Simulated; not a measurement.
# CaS (Fm-3m): relaxation for a chemical potential

Aim: the relaxed structure and energy per atom of CaS (Fm-3m), a reference for formation energies.

Program: an electronic-structure code. Level of theory: plane-wave PAW DFT, PBEsol; relaxation of a reference phase for chemical potentials; PAW set soft_1. Results are calculated unless marked as measured.

## (1) Starting point

Symmetry: Fm-3m, No. 225, cubic system. Conventional cell: a = 5.705 Å, b = 5.705 Å, c = 5.705 Å, α = 90.00°, β = 90.00°, γ = 90.00°. Ca has 6 S at 2.85 Å nearest. Nearest to S lie 6 Ca at 2.85 Å. Farther neighbours and most contacts between anions are not listed.

## (2) Reference phase

Cell and atoms are relaxed together, until forces and stress fall under their thresholds.

pbesol/input.yaml reads:

```yaml
crystal:
  lattice:
    - [0.0, 2.8523743, 2.8523743]
    - [2.8523743, 0.0, 2.8523743]
    - [2.8523743, 2.8523743, 0.0]
  atoms:
    - { symbol: Ca, position: [0.0, 0.0, 0.0] }
    - { symbol: S, position: [0.5, 0.5, 0.5] }
basis:
  ecutwfc: 420
  xc_grid: 2
hamiltonian:
  xc: pbesol
  pseudopotentials: { kind: paw, paw: { folder: soft_1 }, xc_functional: pbe }
kpoints:
  mp_grid: { grid: [8, 8, 8] }
scf:
  occupations: { method: fermi_dirac, width: 0.01 }
  max_iter: 150
output:
  forces: true
  stress: true
relax:
  f_tol: 0.01
  max_steps: 60
  cell: {}
checkpoint:
  write: "../pbesol.run"
  compress: false
  write_wavefunctions: false
  write_every: 100000
```

Started as:

```console
$ dft run input.yaml --threads 4 --pin off --max-ram 7536MiB --backend cpu --events-out ev --progress --plain --runs-dir out
```

Numbers of over 12 decimals in the logs are rounded to 6 here.

The program printed:

```text
[... repeated set-up lines and file paths are left out, and long positions are rounded to six places ...]
Engine: dft, aarch64-unknown-linux-gnu
Pseudopotentials: kind: paw
Pseudopotential: Ca, paw, valence charge 10, recommended cutoff 420 eV (normal), soft_1/Ca.paw
Pseudopotential: S, paw, valence charge 6, recommended cutoff 420 eV (normal), soft_1/S.paw
Functional definition: PBEsol
  exchange = pbesol_x
  correlation = pbesol_c
Crystal: 2 atoms, lattice volume = 46.414 Å³
Basis set: ecut = 420 eV, 893 PW (Γ), exchange–correlation on 54×54×54 points (8 copies of the dense FFT grid, shifted against one another)
Bands: 12, of which v1, the nominal top of the filled ones, is band 8 counted from 1 (7 counted from 0)
Symmetry: 48 space group operations
Space group: Fm-3m (ITA 225), of the structure as read, at distance tolerance 3.6e-5 Å
k-points: 29 of 512
Non-local potential: Ca, projectors of the file, l = 0: 3, l = 1: 2, l = 2: 2
Non-local potential: S, projectors of the file, l = 0: 2, l = 1: 2, l = 2: 1
PAW form: soft (Blöchl's): semilocal exchange-correlation on the pseudo side does not see the compensation charge
PAW frozen core: Ca, regenerated for the run's functional, and the local potential with it (the file was generated under x = pbe(κ = 0.804, μ = 0.219515), c = pbe(β = 0.066725))
PAW frozen core: S, regenerated for the run's functional, and the local potential with it (the file was generated under x = pbe(κ = 0.804, μ = 0.219515), c = pbe(β = 0.066725))
PAW one-centre angular grid: Ca, 110 points (default); XC on 64 Gauss nodes
PAW one-centre angular grid: S, 110 points (default); XC on 64 Gauss nodes
Initial density: superposition of atomic densities (chi_scale 0.1, normalization cell, long waves kept (reshape's long-wave potential 0.00 eV rms))
Initial wavefunctions: pseudopotential atomic-orbital guess
Functional: x = pbesol(κ = 0.804, μ = 0.123457), c = pbesol(β = 0.046)
SCF iter   1: F=—  HF=-2683.343562 eV  |F-HF|=—  |Δ(HF+E_count)|=         —  Δρ=3.56e-2  dr2=8.25e-1  ethr=3.10e-3  ⟨swp⟩=7.9  Hψ=2671  notcnv=0
preconditioner: auto → none  [insulator: Δε(μ)=1.583 eV  Ē_g=8.259 eV  σ=0.010 eV  W_gap=1.00  n_scr=14 (ndim 8)  ℏωp=15.4 eV  f_vac=0.000  D(μ)=0.00/eV (n_scr^D=0)  ε∞_Penn≈4.5]
SCF iter   2: F=—  HF=-2683.057550 eV  |F-HF|=—  |Δ(HF+E_count)|=   2.86e-1  Δρ=1.33e-2  dr2=1.14e-1  ethr=3.10e-3  ⟨swp⟩=3.0  Hψ=1005  notcnv=0
SCF iter   3: F=—  HF=-2683.041195 eV  |F-HF|=—  |Δ(HF+E_count)|=   1.64e-2  Δρ=6.25e-3  dr2=1.38e-2  ethr=7.12e-4  ⟨swp⟩=2.2  Hψ=567  notcnv=0
SCF iter   4: F=—  HF=-2683.043540 eV  |F-HF|=—  |Δ(HF+E_count)|=   2.34e-3  Δρ=2.31e-3  dr2=2.61e-3  ethr=8.62e-5  ⟨swp⟩=2.8  Hψ=540  notcnv=0
SCF iter   5: F=—  HF=-2683.044029 eV  |F-HF|=—  |Δ(HF+E_count)|=   4.90e-4  Δρ=4.20e-4  dr2=9.39e-5  ethr=1.63e-5  ⟨swp⟩=3.0  Hψ=688  notcnv=0
SCF iter   6: F=—  HF=-2683.044069 eV  |F-HF|=—  |Δ(HF+E_count)|=   3.99e-5  Δρ=3.54e-5  dr2=5.08e-7  ethr=5.87e-7  ⟨swp⟩=3.0  Hψ=620  notcnv=0
SCF iter   7: F=-2683.044069 eV  HF=-2683.044069 eV  |F-HF|=2.71e-10  |Δ(HF+E_count)|=   3.78e-7  Δρ=1.78e-6  dr2=1.08e-9  ethr=6.25e-10  ⟨swp⟩=4.9  Hψ=1194  notcnv=0
SCF 1 converged in 7 iterations: F = -2683.044069 eV  dr2 = 1.08e-9
  greatest PAW one-centre occupation: 0.995 electrons in one spin orbital (limit 2), on the Ca atom at site 0 (counted from 0), in its partial waves of l = 0
relax step   1: F+E_penalty+E_count = -2683.04406940 eV  Δ(F+E_penalty+E_count) = +0.000e0 eV  max|allowed force component| = 2.810e-30 eV/Å  Δτ_max = 0.0000 Å  P = -2.174 GPa  Ω = 46.414 Å³  (7 SCF iters, dr2 threshold 1.00e-7 eV, accepted)
[... the SCF cycles and remarks between the steps are left out from here to the last step ...]
relax step   2: F+E_penalty+E_count = -2683.05297699 eV  Δ(F+E_penalty+E_count) = -8.908e-3 eV  max|allowed force component| = 1.019e-30 eV/Å  Δτ_max = 0.0000 Å  P = +1.267 GPa  Ω = 43.802 Å³  energy of the carried Pulay correction = +1.108e-4 eV  (5 SCF iters, dr2 threshold 2.00e-7 eV, accepted)
relax step   3: F+E_penalty+E_count = -2683.05631705 eV  Δ(F+E_penalty+E_count) = -3.340e-3 eV  max|allowed force component| = 1.906e-30 eV/Å  Δτ_max = 0.0000 Å  P = -0.074 GPa  Ω = 44.729 Å³  energy of the carried Pulay correction = +7.074e-5 eV  (5 SCF iters, dr2 threshold 2.00e-7 eV, accepted)
relax step   4: F+E_penalty+E_count = -2683.05633173 eV  Δ(F+E_penalty+E_count) = -1.468e-5 eV  max|allowed force component| = 8.677e-30 eV/Å  Δτ_max = 0.0000 Å  P = -0.002 GPa  Ω = 44.677 Å³  energy of the carried Pulay correction = +7.297e-5 eV  (4 SCF iters, dr2 threshold 1.37e-8 eV, accepted)
Initial wavefunctions: pseudopotential atomic-orbital guess (no wavefunctions were taken with the density)
iter 1 solved again at ethr=1.73e-6 eV; its pass at ethr=3.10e-3 eV (dr2=2.77e-4 eV) is discarded
SCF iter   1: F=—  HF=-2683.056257 eV  |F-HF|=—  |Δ(HF+E_count)|=         —  Δρ=2.17e-5  dr2=2.65e-8  ethr=1.73e-6  ⟨swp⟩=2.8  Hψ=3656  notcnv=0
eigensolver tolerance schedule: the retry pair's looser diagonalisation over-reported the residual by 10478.40 of it (diagonalisation noise at an unbounded share of the residual, at the tolerance the schedule requests for it); [...]
SCF iter   2: F=—  HF=-2683.056263 eV  |F-HF|=—  |Δ(HF+E_count)|=   5.51e-6  Δρ=1.14e-5  dr2=1.22e-8  ethr=1.65e-10  ⟨swp⟩=3.2  Hψ=683  notcnv=0
SCF iter   3: F=—  HF=-2683.056263 eV  |F-HF|=—  |Δ(HF+E_count)|=   2.07e-8  Δρ=4.88e-6  dr2=1.66e-9  ethr=7.60e-11  ⟨swp⟩=2.0  Hψ=462  notcnv=0
SCF iter   4: F=—  HF=-2683.056263 eV  |F-HF|=—  |Δ(HF+E_count)|=   6.26e-9  Δρ=7.42e-7  dr2=3.26e-10  ethr=1.03e-11  ⟨swp⟩=2.5  Hψ=528  notcnv=0
SCF iter   5: F=—  HF=-2683.056263 eV  |F-HF|=—  |Δ(HF+E_count)|=  7.41e-11  Δρ=2.61e-7  dr2=4.02e-11  ethr=2.04e-12  ⟨swp⟩=2.0  Hψ=432  notcnv=0
SCF iter   6: F=-2683.056263 eV  HF=-2683.056263 eV  |F-HF|=4.55e-13  |Δ(HF+E_count)|=  9.09e-12  Δρ=1.48e-8  dr2=4.59e-14  ethr=1.00e-12  ⟨swp⟩=6.0  Hψ=1363  notcnv=0
SCF 5 converged in 6 iterations: F = -2683.056263 eV  dr2 = 4.59e-14
relax step   5: F+E_penalty+E_count = -2683.05626262 eV  Δ(F+E_penalty+E_count) = +6.912e-5 eV  max|allowed force component| = 1.078e-29 eV/Å  Δτ_max = 0.0000 Å  P = -0.003 GPa  Ω = 44.677 Å³  stress off target by 2.63e-3 GPa  SCF on the basis re-selected at this cell (its energy is not comparable with the rows above)  (6 SCF iters)
basis re-selected at this cell: Δ(F+E_penalty+E_count) = +6.912e-5 eV, ΔP = -0.000 GPa vs the last step (what re-selecting the basis moved, of the pressure what is left beyond the Pulay correction that the steps carried, after the strain that the cell walked [...]
SCF converged after 6 iterations
Free energy (F): -2683.056263 eV
Harris-Foulkes:  -2683.056263 eV  (|F-HF|=4.55e-13)
Internal energy: -2683.056263 eV  (E = F + TS)
E sigma→0 (E₀):  -2683.056263 eV
Fermi energy:    7.327649 eV
--- Per-component energies (eV) ---
  E_band       = -128.900710
  E_kinetic    = 361.457742
  E_local      = -816.632328  (includes V_loc(G=0)·N_el)
  E_nonlocal   = 125.421879
  E_hartree    = 262.763011
  E_xc         = -216.179611
  E_vxc        = -242.653839  (∫ρ·V_xc dr)
  E_paw        = -1435.888681  (= ΣΔE_a)
  E_vpaw       = -82.020184  (= ΣTr[D̂ρ^β])
  E_aug_tail   = -0.000005  (compensation charges beyond the density's cutoff)
  E_ewald      = -964.179014
  E_core_change = 0.180744  (= ΣΔE_core)
  E_smearing   = -0.000000  (= −TS)
  E_closure    = 0.000000  (closes the sum)
  Σ components = -2683.056263   (vs F -2683.056263, Δ=0.00e0)
--- Forces (eV/Å), atoms counted from 1 ---
  atom   1  Ca    -0.00000000     0.00000000    -0.00000000
  atom   2  S      0.00000000    -0.00000000    -0.00000000
  max |Σ_I F_I| component: 1.97e-29 eV/Å
--- Stress (GPa, compression-positive) ---
       -0.002633      -0.000000      -0.000000
       -0.000000      -0.002633      -0.000000
       -0.000000      -0.000000      -0.002633
  P = ⅓ Tr σ = -0.0026 GPa (-0.026 kbar)
--- Relaxed structure (4 steps of the walk, 4 accepted, 1 SCFs on fresh bases) ---
  F+E_penalty+E_count = -2683.05626262 eV   max|allowed force component| = 1.078e-29 eV/Å   (the final SCF, on the basis selected at the relaxed cell)
  cell:  # Å, volume = 44.6766 Å³
    - [0, 2.816330, 2.816330]
    - [2.816330, 0, 2.816330]
    - [2.816330, 2.816330, 0]
  atoms:
    - { symbol: Ca, position: [0, 0, 0] }
    - { symbol: S, position: [0.500000, 0.500000, 0.500000] }
```

Wall time 3 s (4 threads of Arm Neoverse N1, shared host); peak memory 0.29 GiB.

Relaxation path:

```csv
step,energy less that of the first step (eV),largest force component (eV/Å),pressure (GPa),volume (Å³)
1,0.0000,0.0000,-2.17,46.41
2,-0.0089,0.0000,1.27,43.80
3,-0.0122,0.0000,-0.07,44.73
4,-0.0123,0.0000,0.00,44.68
5*,-0.0122,0.0000,0.00,44.68
```

Relaxation steps marked * repeat the geometry before them on a plane-wave basis chosen anew for their cell, so energy and pressure can jump there.

Forces are held to the 48 operations that the run works with; a distortion that breaks them can't arise in this run.

```csv
"conventional cell, symmetrised",before,after,change
a (Å),5.705,5.633,-1.3 %
b (Å),5.705,5.633,-1.3 %
c (Å),5.705,5.633,-1.3 %
volume (Å³/atom),23.21,22.34,-3.7 %
```

The relaxed structure:

```xyz
2
Lattice="0.0000 2.8163 2.8163 2.8163 0.0000 2.8163 2.8163 2.8163 0.0000" Properties=species:S:1:pos:R:3 pbc="T T T"
Ca    0.0000    0.0000    0.0000
S     2.8163    2.8163    2.8163
```

This step gave:

```
energy per atom on the program's zero : -1341.5281 eV
```

The relaxation ends with a pressure of 0.00 GPa.

## (3) Outcome

```json
{
 "formation energy from Ca (fcc) and S (Pnnm)": "-2.222 eV/atom",
 "volume per atom, start and end": "23.21 and 22.34 Å³",
 "cell vectors at the end, lengths": "3.983, 3.983, 3.983 Å"
}
```

In words: The cell shrank by 3.7 % in volume. The energy per atom is on the program's own zero and has a meaning only in differences between runs alike.

[Logs are printed without paths, hosts, clocks, repeated set-up lines and the standing remarks that a program may print on its own settings, such as how far it seeks lower states.]

[Elemental Th, Pa, Ac and Ra were run at their measured lattice, without relaxation.]

[Hosts, paths, dates, database ids (printed as entryN), source tags and the programs' standing remarks are cut or masked in the printed files.]
